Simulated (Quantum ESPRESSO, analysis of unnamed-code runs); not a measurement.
# Calculated records

**LaVO4 (I4_1/amd):H_i (+1), modes by finite differences (Quantum ESPRESSO)**

The cell holds 49 atoms: 8 La, 8 V, 32 O and 1 H. Cell: a = 9.870 Å, b = 9.870 Å, c = 10.515 Å, α = 57.8°, β = 57.8°, γ = 64.4°. It derives from LaVO4. Nearest the centre at fractional (0.617, 0.398, 0.602): H49 at 0.60 Å, O39 at 0.83 Å, O20 at 1.86 Å, La3 at 1.88 Å, V11 at 2.63 Å, La8 at 2.81 Å, O22 at 2.94 Å, O27 at 2.95 Å. The cell carries charge +1.

| Quantity | Value |
| --- | --- |
| method | Quantum ESPRESSO plane-wave DFT, PBEsol, GBRV 1.5 PBEsol potentials; relaxation of all atoms of a defect supercell at fixed charge in a uniform background (and 2 further levels or steps) |
| program | Quantum ESPRESSO 7.5 and analysis of the unnamed code runs 0.2.0 |
| settings of one run | cutoff 612.256 eV, 200 bands, valence H: 1.0, O: 6.0, La: 11.0, V: 13.0 e, potential kinds H: us, O: us, La: us, V: us |
| cost | 31 runs, 67 min in all on 4 MPI ranks of Arm Neoverse V2, shared host (the runs of this entry) |
| notes | The cell carries charge +1 in a uniform background. The program’s warnings: negative rho. Limits: harmonic modes at zero temperature, one cell at the zone centre, and PBEsol’s own bond lengths, which move frequencies by a few per cent; hydrogen in a bridge or a short hydrogen bond is strongly anharmonic, and modes on the outer displaced atoms depend on the cut. |
| atoms displaced | 5 |
| highest modes | 2190, 1622, 670, 596 cm⁻¹ |
| highest mode lies on | H49, share 0.90 |

The highest mode lies at 2190 cm⁻¹, with a share of 0.90 on H49. In the relaxed cell the nearest neighbours of H49 are O39 at 1.06 Å, O20 at 1.45 Å and La8 at 2.28 Å.

[Hosts, paths, dates, database ids (printed as entryN), source tags and the programs' standing remarks are cut or masked in the printed files.]
